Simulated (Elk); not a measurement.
# EuCuBi: which magnetic order is lowest, part 2 of 2

Does EuCuBi prefer parallel or opposed moments, or none?

Elk 11.2.3 (patched build); PBE with U = 6.00 eV on Eu f; all-electron APW+lo, Dirac cores, scalar-relativistic bands.

So far. Step 2 (Start 1: ferro ++): After 33 cycles the largest moment stands at 6.95 μB.

### 3. Order 2, typed as antiferro +-

Reversing part of the moments tests the sign of the couplings between them.

elk.in reads:

```
tasks
  0

xctype
  20

rgkmax
  7.0

nempty
  8

swidth
  0.001837

reducebf
  0.6

epsengy
  1e-05

maxscl
  100

lmaxi
  3

lmaxo
  10

lmaxapw
  10

spinpol
  .true.

sppath
  './'

avec
  8.82134012788 0.00000000000 0.00000000000
  -4.41067006404 7.63950464628 0.00000000000
  0.00000000000 0.00000000000 16.22756200205

atoms
  3
  'Eu.in'
  2
  0.0000000000 0.0000000000 0.5000000000   0.000000 0.000000 -0.500000
  0.0000000000 0.0000000000 0.0000000000   0.000000 0.000000 0.500000
  'Cu.in'
  2
  0.3333333300 0.6666666700 0.7500000000   0.000000 0.000000 0.000000
  0.6666666700 0.3333333300 0.2500000000   0.000000 0.000000 0.000000
  'Bi.in'
  2
  0.6666666700 0.3333333300 0.7500000000   0.000000 0.000000 0.000000
  0.3333333300 0.6666666700 0.2500000000   0.000000 0.000000 0.000000

ngridk
  8 8 4

dft+u
  1 1
  1 3 0.220496 0.000000
```

The run is started by

```
> OMP_NUM_THREADS=4 elk
```

Numbers of over 12 decimals in the logs are rounded to 6 here.

The log of the run:

```text
Warning(init1): few empty states an atom for a second variation :    8.000000000
 they are its basis, with spin, DFT+U, afieldc (12 by default), in Hartree-Fock and RDMFT; 30 and more for pressures
Warning(linengy): could not find 3 linearisation energies in s.c. loop 7
Warning(rhonorm): total charge density incorrect for s.c. loop 7
 Calculated :    346.9711462
 Required   :    350.0000000
Warning(linengy): could not find 3 linearisation energies in s.c. loop 8
Warning(gndstate): core states of species 2 leak from the muffin-tin :   0.2373040335E-03
Warning(gndstate): core states of species 3 leak from the muffin-tin :   0.1047204071E-02

--- INFO.OUT ---
┌─────────────────────────┐
│ Elk code version 11.2.3 │
└─────────────────────────┘

All units are atomic (Hartree, Bohr, etc.)

┌─────────────────────────────────────────────────┐
│ Ground-state run starting from atomic densities │
└─────────────────────────────────────────────────┘

Lattice vectors :
   8.821340128       0.000000000       0.000000000
  -4.410670064       7.639504646       0.000000000
   0.000000000       0.000000000       16.22756200

Species : 1 (Eu)
 parameters loaded from : Eu.in
 name : europium
 nuclear charge    :   -63.00000000
 electronic charge :    63.00000000
 atomic mass :    277013.4259
 muffin-tin radius :    2.800000000
 number of radial points in muffin-tin :   1393
 inner part over the whole radius :   0.9899008687E-02
 number on inner part of muffin-tin    :    997
 approximate nuclear radius :   0.9548609764E-04
 number of mesh points to nuclear radius :    510
 atomic positions (lattice), magnetic fields (Cartesian) :
  1 :   0.00000000  0.00000000  0.00000000    0.00000000  0.00000000 -0.50000000
  2 :   0.00000000  0.00000000  0.50000000    0.00000000  0.00000000  0.50000000

Species : 2 (Cu)
 parameters loaded from : Cu.in
 name : copper
 nuclear charge    :   -29.00000000
 electronic charge :    29.00000000
 atomic mass :    115837.2717
 muffin-tin radius :    2.327539868
 number of radial points in muffin-tin :    993
 inner part over the whole radius :   0.9982764052E-02
 number on inner part of muffin-tin    :    701
 approximate nuclear radius :   0.7406004541E-04
 number of mesh points to nuclear radius :    337
 atomic positions (lattice), magnetic fields (Cartesian) :
  1 :   0.33333333 -0.33333333  0.25000000    0.00000000  0.00000000  0.00000000
  2 :  -0.33333333  0.33333333 -0.25000000    0.00000000  0.00000000  0.00000000

Species : 3 (Bi)
 parameters loaded from : Bi.in
 name : bismuth
 nuclear charge    :   -83.00000000
 electronic charge :    83.00000000
 atomic mass :    380947.9285
 muffin-tin radius :    2.715463179
 number of radial points in muffin-tin :   1393
 inner part over the whole radius :   0.9945654629E-02
 number on inner part of muffin-tin    :   1000
 approximate nuclear radius :   0.1052171418E-03
 number of mesh points to nuclear radius :    527
 atomic positions (lattice), magnetic fields (Cartesian) :
  1 :  -0.33333333  0.33333333  0.25000000    0.00000000  0.00000000  0.00000000
  2 :   0.33333333 -0.33333333 -0.25000000    0.00000000  0.00000000  0.00000000

Total number of atoms per unit cell :    6
Total muffin-tin volume :    457.2854687
 ratio of muffin-tin to unit cell volume :   0.4181521718

Spin treatment :
 spin-polarised
 global magnetic field (Cartesian) :    0.000000000       0.000000000       0.000000000
 collinear magnetisation in z-direction

Number of Bravais lattice symmetries :   24
Number of crystal symmetries         :   24
Crystal has inversion symmetry
Real symmetric eigensolver will be used

k-point grid :      8     8     4
k-point offset :    0.000000000       0.000000000       0.000000000
k-point set is reduced with full crystal symmetry group
Total number of k-points :       30

Muffin-tin radius times maximum |G+k| :    7.000000000
 using average radius
Maximum |G+k| for APW functions       :    2.677545817
Maximum (1/2)|G+k|²                   :    3.584625801
Maximum |G| for potential and density :    12.00000000
Constant for pseudocharge density :    8
 order of it for each species :   15  15  15
 order of it for pair densities of each species (exact exchange by exxq0 0: 19) :   11   7  10
Radial integration step length :    1

G-vector grid sizes :     35    35    63
Number of G-vectors :    31921

Maximum angular momentum used for
 APW functions            :   10
 outer part of muffin-tin :   10
 inner part of muffin-tin :    3

Number of empty states         :     48
Total number of valence states :    196
Total number of core states    :    252

Third-order local-orbitals added for an l without core states : T
Total number of local-orbitals :    142

Exchange-correlation functional :     20     0     0
 Perdew-Burke-Ernzerhof, Phys. Rev. Lett. 77, 3865 (1996)
 gradient requirement :    1
 generalised gradient approximation (GGA)

DFT+U calculation
 fully localised limit (FLL)
 see Phys. Rev. B 52, R5467 (1995)
 species : 1 (Eu), l = 3, U =   0.22049600, J =   0.00000000

Smearing type :    3
 Fermi-Dirac
Smearing width :   0.1837000000E-02
Effective electronic temperature (K) :    580.0787206

Mixing type :    3
 Broyden mixing, J. Phys. A: Math. Gen. 17, L317 (1984)

Kohn-Sham potential initialised from atomic data

┌──────────────────────────────┐
│ Self-consistent loop started │
└──────────────────────────────┘

┌─────────────────┐
│ Loop number : 1 │
└─────────────────┘

Energies :
 Fermi                       :     0.159979
 sum of occupied eigenvalues :     -42031.914222567
 electron kinetic            :      77400.579883079
 core electron kinetic       :      76425.770469488
 Coulomb                     :     -144163.10953622
 Coulomb potential           :     -117692.77628381
 nuclear-nuclear             :     -5542.8572332024
 electron-nuclear            :     -159650.17206949
 Hartree                     :      21029.919766473
 Madelung                    :     -85316.721394319
 xc potential                :     -1738.8515313499
 xc effective B-field        :    -0.836845
 external B-field            :      0.000000
 exchange                    :     -1394.8382981866
 correlation                 :     -20.127750968536
 DFT+U                       :      1.004745
 electron entropic           :    -0.92600204464663E-02
 total energy                :     -68176.500217738
 (external B-field energy excluded from total)

Density of states at Fermi energy :    819.1911465
 (states/Hartree/unit cell)

Estimated indirect band gap :   0.2934744835E-03
 from k-point 4 to k-point 20
Estimated direct band gap   :   0.1128909239E-02
 at k-point 12

Charges :
 core                        :    252.0000000
 valence                     :    98.00000000
 interstitial                :    11.72133199
 muffin-tins (core leakage)
  species : 1 (Eu)
   atom 1                    :    60.20328311     (  0.1912015687E-04)
   atom 2                    :    60.20328311     (  0.1912015687E-04)
  species : 2 (Cu)
   atom 1                    :    27.52162985     (  0.2588943757E-03)
   atom 2                    :    27.52162985     (  0.2588943757E-03)
  species : 3 (Bi)
   atom 1                    :    81.41442105     (  0.1088114353E-02)
   atom 2                    :    81.41442105     (  0.1088114353E-02)
 total in muffin-tins        :    338.2786680
 total calculated charge     :    349.9972626
 total charge                :    350.0000000
 error                       :   0.2737434519E-02

Moments :
 interstitial                :   0.1649394650E-14
 muffin-tins
  species : 1 (Eu)
   atom 1                    :    5.736156558
   atom 2                    :   -5.736156558
  species : 2 (Cu)
   atom 1                    :   0.1120900303E-19
   atom 2                    :   0.1120900303E-19
  species : 3 (Bi)
   atom 1                    :  -0.3563712351E-20
   atom 2                    :  -0.3563712351E-20
 total in muffin-tins        :   0.1529058136E-19
 total moment                :   0.1649409941E-14

[... earlier loops left out ...]

┌──────────────────┐
│ Loop number : 35 │
└──────────────────┘

Energies :
 Fermi                       :     0.225908
 sum of occupied eigenvalues :     -42004.033854816
 electron kinetic            :      77458.899016291
 core electron kinetic       :      76424.574271832
 Coulomb                     :     -144218.33232402
 Coulomb potential           :     -117606.16970817
 nuclear-nuclear             :     -5542.8572332024
 electron-nuclear            :     -159847.25591255
 Hartree                     :      21171.780821731
 Madelung                    :     -85415.247469935
 xc potential                :     -1855.5343870902
 xc effective B-field        :     -1.228776
 external B-field            :      0.000000
 exchange                    :     -1400.0654359011
 correlation                 :     -20.151219654646
 DFT+U                       :      1.489468
 electron entropic           :    -0.15350884742703E-03
 total energy                :     -68178.160649194
 (external B-field energy excluded from total)

Density of states at Fermi energy :    12.85962992
 (states/Hartree/unit cell)

Estimated indirect band gap :   0.4648209010E-02
 from k-point 5 to k-point 15
Estimated direct band gap   :   0.1399591249E-01
 at k-point 1

Charges :
 core                        :    252.0000000
 valence                     :    98.00000000
 interstitial                :    9.362723313
 muffin-tins (core leakage)
  species : 1 (Eu)
   atom 1                    :    61.10289624     (  0.1884856392E-04)
   atom 2                    :    61.10289624     (  0.1884856392E-04)
  species : 2 (Cu)
   atom 1                    :    27.97593061     (  0.2373040335E-03)
   atom 2                    :    27.97593061     (  0.2373040335E-03)
  species : 3 (Bi)
   atom 1                    :    81.23981149     (  0.1047204071E-02)
   atom 2                    :    81.23981149     (  0.1047204071E-02)
 total in muffin-tins        :    340.6372767
 total calculated charge     :    349.9973889
 total charge                :    350.0000000
 error                       :   0.2611073987E-02

Moments :
 interstitial                :  -0.8545293498E-15
 muffin-tins
  species : 1 (Eu)
   atom 1                    :    6.965993928
   atom 2                    :   -6.965993928
  species : 2 (Cu)
   atom 1                    :   0.5652882575E-22
   atom 2                    :   0.5652882575E-22
  species : 3 (Bi)
   atom 1                    :   0.6585826068E-20
   atom 2                    :   0.6585826068E-20
 total in muffin-tins        :   0.1328470979E-19
 total moment                :  -0.8545160651E-15

┌──────────────────────────────┐
│ Self-consistent loop stopped │
└──────────────────────────────┘

Warning : core states of species 2 leak from the muffin-tin :   0.2373040335E-03

Warning : core states of species 3 leak from the muffin-tin :   0.1047204071E-02

Wrote STATE.OUT
```

Run time: 47 min. Hardware: 4 threads of Arm Neoverse V1, shared host; peak memory 1.3 GiB.

Spin moment in the muffin-tin sphere by atom:

| atom | spin moment in the muffin-tin sphere (μB) |
| --- | --- |
| Eu1 | 6.97 |
| Eu2 | -6.97 |
| Cu3 | 0.00 |
| Cu4 | 0.00 |
| Bi5 | 0.00 |
| Bi6 | 0.00 |

Numbers from this step:

```
density of states at the Fermi level : 0.4726 states/eV/cell
moment between the spheres           : 0 μB
magnetization                        : 0 μB
final state                          : antiferromagnetic
```

It lies 2.39 meV a seeded atom under the first start, and its largest moment is 6.97 μB against 6.95 μB.

### 4. Start 3: no spin polarisation

This run holds no moments, which gives a state to set the others against.

Edit elk.in of step 3 so:

```diff
@@ -14,5 +14,2 @@
   0.001837
-
-reducebf
-  0.6
 
@@ -33,5 +30,2 @@
 
-spinpol
-  .true.
-
 sppath
@@ -48,4 +42,4 @@
   2
-  0.0000000000 0.0000000000 0.5000000000   0.000000 0.000000 -0.500000
-  0.0000000000 0.0000000000 0.0000000000   0.000000 0.000000 0.500000
+  0.0000000000 0.0000000000 0.5000000000   0.000000 0.000000 0.000000
+  0.0000000000 0.0000000000 0.0000000000   0.000000 0.000000 0.000000
   'Cu.in'
```

The run is started by

```
> OMP_NUM_THREADS=4 elk
```

The log of the run:

```text
Warning(init1): few empty states an atom for a second variation :    8.000000000
 they are its basis, with spin, DFT+U, afieldc (12 by default), in Hartree-Fock and RDMFT; 30 and more for pressures
Warning(gndstate): failed to reach self-consistency after 100 loops
Warning(gndstate): core states of species 2 leak from the muffin-tin :   0.2342342134E-03
Warning(gndstate): core states of species 3 leak from the muffin-tin :   0.1041750071E-02

--- INFO.OUT ---
┌─────────────────────────┐
│ Elk code version 11.2.3 │
[...]
species : 3 (Bi)
   atom 1                    :    81.10032500     (  0.1041750071E-02)
   atom 2                    :    81.10032500     (  0.1041750071E-02)
 total in muffin-tins        :    340.8809908
 total calculated charge     :    349.9974162
 total charge                :    350.0000000
[...]
┌──────────────────────────────┐
│ Self-consistent loop stopped │
└──────────────────────────────┘

Warning : core states of species 2 leak from the muffin-tin :   0.2342342134E-03

Warning : core states of species 3 leak from the muffin-tin :   0.1041750071E-02

Wrote STATE.OUT

[key lines of the parts left out:]
total energy                :     -68198.658144346
```

The job ended after 34 min (4 threads; peak memory 0.85 GiB).

The run stopped without converging, so none of its numbers is a property of the system.

The energy still jumps by eV from cycle to cycle: the cycles are not settling, and other mixing or another start is needed.

After 100 loops the RMS change of the potential stands at 2e-01 Ha, and it does not fall steadily.

### 5. Ranking

These are free energies at a smearing of 0.05 eV, so its entropy term is in the differences. They are divided by the number of seeded atoms, so that cells of unlike size compare.

Orders:

| start | final state | typed order kept | energy over the lowest (meV a seeded atom) | largest sphere moment (μB) | net moment (μB a primitive cell) | DOS at the Fermi level (states/eV a primitive cell) | mesh matched | CPU time (s) |
| --- | --- | --- | --- | --- | --- | --- | --- | --- |
| ferro ++ | ferromagnetic | yes | 2.388 | 6.951 | 14.04 | 0.3936 | yes | 10165 |
| antiferro +- | antiferromagnetic | yes | 0 | 6.966 | 0 | 0.4726 | yes | 10371 |

### 6. Summary of results

```
lowest state found  : antiferromagnetic (typed antiferro +-)
largest site moment : 6.97 μB
next state          : ferromagnetic, 2.39 meV a seeded atom higher
```

In words: The lowest state found is antiferromagnetic, reached from the start antiferro +-, with moments up to 6.97 μB. The two lowest states lie so close that the mesh, the functional or spin–orbit coupling could swap them. 1 start gave no converged result and is missing from the ranking; the run without spin is the one. Only 3 starts are shown; other collinear patterns, canted and longer-period orders are not. The f shell is half filled, so the spin-only picture is fair. A linearisation energy was not found in some loops, which can move the energies.

[Logs and program files are shortened in this print: banners, set-up blocks, solver, clock and traceback lines can be left out without a mark of their own.]

[Logs are printed without paths, hosts, clocks, repeated set-up lines and the standing remarks that a program may print on its own settings, such as how far it seeks lower states.]

[Hosts, paths, dates, database ids (printed as entryN), source tags and the programs' standing remarks are cut or masked in the printed files.]

[Where a cell is said to come from a database of computed structures, the database is the Materials Project.]
